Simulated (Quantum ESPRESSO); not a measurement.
Computed results, one entry a study.

## ZrC (Fm-3m): what a setting does to the phonons

Symmetry: Fm-3m, No. 225, cubic system. Conventional cell: a = 4.643 Å, b = 4.643 Å, c = 4.643 Å, α = 90.00°, β = 90.00°, γ = 90.00°. Zr has 6 C at 2.32 Å nearest. Nearest to C lie 6 Zr at 2.32 Å. Farther neighbours are not listed.

```xyz
2
Lattice="-2.3217 0.0000 2.3217 0.0000 2.3217 2.3217 -2.3217 2.3217 0.0000" Properties=species:S:1:pos:R:3 pbc="T T T"
Zr   -2.3217    2.3217    2.3217
C     0.0000    0.0000    0.0000
```

```yaml
method: DFT LDA, scalar-relativistic, plane waves, PseudoDojo norm-conserving pseudopotentials
program: Quantum ESPRESSO 7.5
settings_of_one_run: cutoff 82 Ry, 16×16×16 k-mesh, Marzari-Vanderbilt occupations, smearing width 0.02 Ry, response threshold 1.00e-18, q point (0, 0, 0)
notes: The database entry behind the starting cell differs from later determinations by our own check (an axis about 0.7 % long against later determinations). Loose values of tr2_ph turn the lowest mode imaginary, an artefact that vanishes at the tightest setting. These are harmonic frequencies at zero temperature: anharmonic shifts and linewidths and thermal expansion are left out. In a metal the frequencies hang on the k mesh and the smearing, most of all near Kohn anomalies.
space_group_after_relaxation: Fm-3m
volume_per_atom: 12.5 Å³
highest_optical_zone_centre_mode_no_lo_to_term: 448.4 cm⁻¹
imaginary_optical_modes_at_the_zone_centre_no_q_mesh_in_this_session: none
shift_between_the_two_tightest_values_of_ecutwfc: 0.030 cm⁻¹
shift_between_the_two_tightest_values_of_k_divisions: 0.48 cm⁻¹
shift_between_the_two_tightest_values_of_ecutrho_ecutwfc: 0 cm⁻¹
shift_between_the_two_tightest_values_of_conv_thr: 0.060 cm⁻¹
shift_between_the_two_tightest_values_of_tr2_ph: 0 cm⁻¹
cheapest_settings_within_5_cm_minus1_each: 41 Ry, 16×16×16 k-points, tr2_ph 1e-12
```

The cheapest settings that hold 1 cm⁻¹ one at a time miss the base run by 0.1 cm⁻¹ when run together (acoustic modes at Γ apart), with no clear saving on a shared host. The cheapest settings that hold 5 cm⁻¹ one at a time miss the base run by 4.8 cm⁻¹ when run together (acoustic modes at Γ apart), at 22 % of its CPU time.

Measured cost of this study's runs, whether or not they are used above (LDA, ZrC, 2 atoms), on shared hosts:

| program | run | k-mesh | cutoff | hardware | runs | wall time |
| --- | --- | --- | --- | --- | --- | --- |
| Quantum ESPRESSO's pw.x | SCF | 2×2×2 to 20×20×20 | 29 Ry to 102 Ry | 4 MPI ranks of Intel Xeon 6975P-C (Granite Rapids) | 25 | 1.6 to 28 s each |
| Quantum ESPRESSO's pw.x | cell relaxation | 14×14×14 | 98 Ry | 4 MPI ranks of Intel Xeon 6975P-C (Granite Rapids) | 1 | 50 s |
| Quantum ESPRESSO's ph.x | phonons by linear response | 16×16×16 to 20×20×20 | 41 Ry to 102 Ry | 4 MPI ranks of Intel Xeon 6975P-C (Granite Rapids) | 18 | 20 s to 3 min each |
| Quantum ESPRESSO's dynmat.x | zone-centre modes, IR and Raman | 16×16×16 | 82 Ry | 1 thread of Intel Xeon 6975P-C (Granite Rapids) | 1 | 0.59 s |
| Quantum ESPRESSO's ph.x | phonons by linear response (altered settings) | 2×2×2 to 16×16×16 | 29 Ry to 82 Ry | 4 MPI ranks of Intel Xeon 6975P-C (Granite Rapids) | 15 | 5.5 s to 1.7 min each |

Each time is that of one step. Some steps read the files of earlier runs, which need not all be listed here.

[Host names and launcher messages were left out of these logs when they were recorded.]

[Logs are printed without paths, hosts, clocks, repeated set-up lines and the standing remarks that a program may print on its own settings, such as how far it seeks lower states.]

[Hosts, paths, dates, database ids (printed as entryN), source tags and the programs' standing remarks are cut or masked in the printed files.]
